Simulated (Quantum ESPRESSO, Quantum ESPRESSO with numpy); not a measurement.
# CdS (Greenockite): band edges against volume, part 3 of 3

How do the gap and the masses of CdS (Greenockite) follow its volume? The cell was relaxed beforehand at this level; its volume lies 3.6 % over that of the starting entry.

Quantum ESPRESSO 7.5; DFT PBE, scalar-relativistic, plane waves, PseudoDojo norm-conserving pseudopotentials, table sr-pbe-0.4.1-standard.

So far, gap (eV): step 4 (band edges, V/V0 = 1) 1.11; step 10 (cell volume -4.0 %) 1.21; step 12 (cell volume +4.0 %) 1.02; step 14 (cell volume -6.0 %) 1.26; step 16 (cell volume +6.0 %) 0.972.

The database entry behind the starting cell differs from later determinations by our own check (about 0.35 % long), so it need not match the best structure at ambient conditions.

## (18) Band edges, V/V0 = 0.91

The input, bands.in:

```
&control
  verbosity = 'high'
   calculation = 'bands'
   prefix = 'x'
   outdir = './tmp'
   pseudo_dir = './pseudo'
/
&system
  nbnd = 36
   ibrav = 0
   nat = 4
   ntyp = 2
   ecutwfc = 102.0
   occupations = 'smearing'
   smearing = 'gaussian'
   degauss = 0.001
/
&electrons
  diago_full_acc = .true.
  diago_thr_init = 1.0d-9
   conv_thr = 1.0d-10
   mixing_beta = 0.7
   electron_maxstep = 100
/
ATOMIC_SPECIES
 Cd    112.4140  Cd.upf
 S      32.0600  S.upf
CELL_PARAMETERS angstrom
     4.064911261    0.000000000    0.000000000
    -2.032455630    3.520316416    0.000000000
     0.000000000    0.000000000    6.621660575
ATOMIC_POSITIONS crystal
 Cd     0.333333333   0.666666667  -0.000527315
 Cd     0.666666667   0.333333333   0.499472685
 S      0.333333333   0.666666667   0.375527315
 S      0.666666667   0.333333333   0.875527315
K_POINTS crystal
 106
   0.000000000  0.000000000  0.000000000 1
   0.005175606 -0.002587803  0.000000000 1
   0.000000000  0.004482206  0.000000000 1
   0.000000000  0.000000000  0.008430960 1
   0.003659706  0.001339545  0.000000000 1
   0.003659706 -0.004999251  0.000000000 1
   0.003659706 -0.001829853  0.005961589 1
   0.003659706 -0.001829853 -0.005961589 1
      [... 98 more points cut here ...]
```

The run is started by

```bash
$ OMP_NUM_THREADS=1 mpirun -n 4 pw.x -nk 4 -in bands.in > bands.out
```

What it wrote:

```text
[banner, memory and clock lines left out]
Program PWSCF v.7.5

     Atomic positions and unit cell read from directory:
     ./tmp/x.save/
     Atomic positions from file used, from input discarded

     Message from routine setup:
     using ibrav=0 with symmetry is DISCOURAGED, use correct ibrav instead

     G-vector sticks info

     bravais-lattice index     =            0
     lattice parameter (alat)  =       7.6853  a.u.
     unit-cell volume          =     639.4348 (a.u.)^3
     number of atoms/cell      =            4
     number of atomic types    =            2
[...]
15.2528  15.5094  17.5367  17.5387

          k =-0.0000 0.0052 0.0000 ( 11177 PWs)   bands (ev):

[...]
15.2528  15.5094  17.5367  17.5387

          k = 0.0000 0.0000 0.0052 ( 11177 PWs)   bands (ev):

[...]
15.2520  15.5087  17.5398  17.5398

     [... levels at further points cut ...]
          k = 0.0112-0.0112-0.0112 ( 11183 PWs)   bands (ev):

[...]
0.2570   0.3619   0.3624   0.7393   2.9833   6.8200   6.8267   7.5831
     7.6395   7.6523   9.0063  10.5319  14.1070  14.1195  14.3955  15.2437
    15.2549  15.5034  17.5192  17.5371

     XML data file, pseudopotentials, collected wavefunctions
```

Run time: 87 s. Hardware: 4 MPI ranks of Arm Neoverse V2, shared host; peak memory 0.14 GiB.

Principal masses from central differences at 0.008 and 0.03 1/Å; none where several bands meet, where no mass tensor could be fitted or where the gap at the point is too small for a parabola; 0.04 and 0.08 1/Å away from Γ, extrapolated to zero step, since the plane-wave count jumps with k. Band extrema:

```csv
band,point,k1,k2,k3,valleys in the zone,degeneracy,E - E_VBM (eV),direct gap there (eV),m1 (m_e),m2 (m_e),m3 (m_e),DOS mass of one valley (m_e),conductivity mass (m_e),non-parabolicity (1/eV)
conduction,Γ,0,0,0,1,1,1.327,1.327,0.131,0.141,0.141,0.138,0.138,-
valence,Γ,0,0,0,1,2,0,1.327,-,-,-,-,-,-
```

The gap is 1.327 eV, +215 meV against the first member of the series.

## (19) Cell, V/V0 = 0.88

The cell differs from the one that the last finished run ended in (a 4.065 → 4.022 Å, b 4.065 → 4.022 Å, c 6.622 → 6.542 Å).

The input, relax.in:

```
&control
   calculation = 'vc-relax'
   prefix = 'x'
   outdir = './tmp'
   pseudo_dir = './pseudo'
   tprnfor = .true.
   tstress = .true.
   forc_conv_thr = 1.5d-04
   etot_conv_thr = 1.0d-06
   nstep = 40
/
&system
   ibrav = 0
   nat = 4
   ntyp = 2
   ecutwfc = 102.0
   occupations = 'smearing'
   smearing = 'gaussian'
   degauss = 0.001
/
&electrons
   conv_thr = 1.0d-10
   mixing_beta = 0.7
   electron_maxstep = 100
/
&ions
/
&cell
   press_conv_thr = 0.1
   cell_dofree = 'shape'
/
ATOMIC_SPECIES
 Cd    112.4140  Cd.upf
 S      32.0600  S.upf
CELL_PARAMETERS angstrom
     4.021675582    0.000000000    0.000000000
    -2.010837791    3.482873220    0.000000000
     0.000000000    0.000000000    6.541784973
ATOMIC_POSITIONS crystal
 Cd     0.333333333   0.666666667  -0.000809978
 Cd     0.666666667   0.333333333   0.499190022
 S      0.333333333   0.666666667   0.375809978
 S      0.666666667   0.333333333   0.875809978
K_POINTS automatic
 6 6 4 0 0 0
```

The run is started by

```bash
$ OMP_NUM_THREADS=1 mpirun -n 4 pw.x -nk 4 -in relax.in > relax.out
```

What it wrote:

```text
[banner, memory and clock lines left out]
Program PWSCF v.7.5

     Message from routine setup:
     using ibrav=0 with symmetry is DISCOURAGED, use correct ibrav instead

     G-vector sticks info

     bravais-lattice index     =            0
     lattice parameter (alat)  =       7.5999  a.u.
     unit-cell volume          =     618.3546 (a.u.)^3
     number of atoms/cell      =            4
     number of atomic types    =            2
[...]
atom    4 type  2   force =    -0.00000000   -0.00000000    0.00001204

     Total force =     0.000024     Total SCF correction =     0.000000

     Computing stress (Cartesian axis) and pressure

          total   stress  (Ry/bohr**3)                   (kbar)     P=       91.92
[...]
0.00000000   0.00062477  -0.00000000            0.00       91.91       -0.00
  -0.00000000  -0.00000000   0.00062507           -0.00       -0.00       91.95

     XML data file, charge density, pseudopotentials, collected wavefunctions
[key lines of the parts left out:]
!    total energy              =    -745.64875370 Ry
the Fermi energy is     8.7076 ev
convergence has been achieved in  11 iterations
```

It took 3.8 min on 4 MPI ranks; peak memory 0.17 GiB; 15 min of CPU time.

The pressure is 9.19 GPa.

## (20) Band edges, V/V0 = 0.88

The input, bands.in:

```
&control
  verbosity = 'high'
   calculation = 'bands'
   prefix = 'x'
   outdir = './tmp'
   pseudo_dir = './pseudo'
/
&system
  nbnd = 36
   ibrav = 0
   nat = 4
   ntyp = 2
   ecutwfc = 102.0
   occupations = 'smearing'
   smearing = 'gaussian'
   degauss = 0.001
/
&electrons
  diago_full_acc = .true.
  diago_thr_init = 1.0d-9
   conv_thr = 1.0d-10
   mixing_beta = 0.7
   electron_maxstep = 100
/
ATOMIC_SPECIES
 Cd    112.4140  Cd.upf
 S      32.0600  S.upf
CELL_PARAMETERS angstrom
     4.018061005    0.000000000    0.000000000
    -2.009030503    3.479742905    0.000000000
     0.000000000    0.000000000    6.553560016
ATOMIC_POSITIONS crystal
 Cd     0.333333333   0.666666667  -0.000320344
 Cd     0.666666667   0.333333333   0.499679656
 S      0.333333333   0.666666667   0.375320344
 S      0.666666667   0.333333333   0.875320344
K_POINTS crystal
 106
   0.000000000  0.000000000  0.000000000 1
   0.005115954 -0.002557977  0.000000000 1
   0.000000000  0.004430546  0.000000000 1
   0.000000000  0.000000000  0.008344252 1
   0.003617526  0.001324106  0.000000000 1
   0.003617526 -0.004941632  0.000000000 1
   0.003617526 -0.001808763  0.005900277 1
   0.003617526 -0.001808763 -0.005900277 1
      [... 98 more points cut here ...]
```

The run is started by

```bash
$ OMP_NUM_THREADS=1 mpirun -n 4 pw.x -nk 4 -in bands.in > bands.out
```

What it wrote:

```text
[banner, memory and clock lines left out]
Program PWSCF v.7.5

     Atomic positions and unit cell read from directory:
     ./tmp/x.save/
     Atomic positions from file used, from input discarded

     Message from routine setup:
     using ibrav=0 with symmetry is DISCOURAGED, use correct ibrav instead

     G-vector sticks info

     bravais-lattice index     =            0
     lattice parameter (alat)  =       7.5999  a.u.
     unit-cell volume          =     618.3546 (a.u.)^3
     number of atoms/cell      =            4
     number of atomic types    =            2
[...]
15.7835  16.1242  18.0671  18.0690

          k = 0.0000 0.0051-0.0000 ( 10743 PWs)   bands (ev):

[...]
15.7835  16.1242  18.0671  18.0690

          k = 0.0000 0.0000 0.0051 ( 10743 PWs)   bands (ev):

[...]
15.7826  16.1236  18.0701  18.0701

     [... levels at further points cut ...]
          k = 0.0111-0.0111-0.0111 ( 10731 PWs)   bands (ev):

[...]
0.6683   0.7834   0.7840   1.1861   3.2694   7.2840   7.2908   8.0887
     8.1552   8.1680   9.5924  11.0924  14.6103  14.6230  14.8791  15.7746
    15.7856  16.1179  18.0497  18.0673

     XML data file, pseudopotentials, collected wavefunctions
```

It took 79 s on 4 MPI ranks; peak memory 0.14 GiB.

Principal masses from central differences at 0.008 and 0.03 1/Å; none where several bands meet, where no mass tensor could be fitted or where the gap at the point is too small for a parabola; 0.04 and 0.08 1/Å away from Γ, extrapolated to zero step, since the plane-wave count jumps with k. Band extrema:

```csv
band,point,k1,k2,k3,valleys in the zone,degeneracy,E - E_VBM (eV),direct gap there (eV),m1 (m_e),m2 (m_e),m3 (m_e),DOS mass of one valley (m_e),conductivity mass (m_e),non-parabolicity (1/eV)
conduction,Γ,0,0,0,1,1,1.398,1.398,0.135,0.147,0.147,0.143,0.143,-
valence,Γ,0,0,0,1,2,0,1.398,-,-,-,-,-,-
```

The gap is 1.398 eV, +286 meV against the first member of the series.

## (21) The series

This step: DFT PBE, scalar-relativistic, plane waves, PseudoDojo norm-conserving pseudopotentials, table sr-pbe-0.4.1-standard (Quantum ESPRESSO with numpy post-processing).

Volume imposed, shape and ions relaxed. Series, by row:

```csv
V/V0,strain of the first free axis,strain of the second free axis,pressure (GPa),volume (Å³/atom),gap (eV),VBM,CBM,electron conductivity mass (m_e),hole conductivity mass (m_e),next valence level below the top (eV)
0.88,-,-,9.19,22.91,1.398,Γ,Γ,0.143,1.13,0.0696
0.91,-,-,6.3,23.69,1.327,Γ,Γ,0.138,1.19,0.0588
0.94,-,-,3.85,24.47,1.257,Γ,Γ,0.133,1.25,0.0478
0.96,-,-,2.44,24.99,1.208,Γ,Γ,0.13,1.28,0.0441
0.98,-,-,1.17,25.51,1.16,Γ,Γ,0.127,1.32,0.0407
1,-,-,0.04,26.03,1.112,Γ,Γ,0.123,1.36,0.0376
1.02,-,-,-0.97,26.55,1.065,Γ,Γ,0.12,1.4,0.0348
1.04,-,-,-1.88,27.07,1.018,Γ,Γ,0.117,1.44,0.0322
1.06,-,-,-2.69,27.59,0.9721,Γ,Γ,0.114,1.48,0.0301
```

## (22) What came out

| Quantity | Value |
| --- | --- |
| V/V0 = 0.88 | gap 1.398 eV, electron conductivity mass 0.143 mₑ, pressure 9.2 GPa |
| V/V0 = 0.91 | gap 1.327 eV, electron conductivity mass 0.138 mₑ, pressure 6.3 GPa |
| V/V0 = 0.94 | gap 1.257 eV, electron conductivity mass 0.133 mₑ, pressure 3.9 GPa |
| V/V0 = 0.96 | gap 1.208 eV, electron conductivity mass 0.13 mₑ, pressure 2.4 GPa |
| V/V0 = 0.98 | gap 1.160 eV, electron conductivity mass 0.127 mₑ, pressure 1.2 GPa |
| V/V0 = 1 | gap 1.112 eV, electron conductivity mass 0.123 mₑ, pressure 0.0 GPa |
| V/V0 = 1.02 | gap 1.065 eV, electron conductivity mass 0.12 mₑ, pressure -1.0 GPa |
| V/V0 = 1.04 | gap 1.018 eV, electron conductivity mass 0.117 mₑ, pressure -1.9 GPa |
| V/V0 = 1.06 | gap 0.972 eV, electron conductivity mass 0.114 mₑ, pressure -2.7 GPa |

What this shows: A parabola through the 5 volumes nearest rest with the conduction minimum at Γ gives dE_g/dlnV = -2.37 eV at V/V0 = 1, and the pressures give a bulk modulus of 54 GPa there, so the gap moves by 44 meV/GPa. The structure type is kept, and no dislocations or phase changes relieve the strain. Masses in the series are curvatures where the edge is a single band and thermal averages where it is degenerate or crowded, so they are not all alike in kind. Semilocal functionals usually give gaps that are too small, and light masses that are too light along with them. Spin–orbit coupling is left out, which can shift and split bands of the heavier elements.

[Launcher and loader lines and one remark on files are left out of these logs.]

[Logs are printed without paths, hosts, clocks, repeated set-up lines and the standing remarks that a program may print on its own settings, such as how far it seeks lower states.]

[Hosts, paths, dates, database ids (printed as entryN), source tags and the programs' standing remarks are cut or masked in the printed files.]
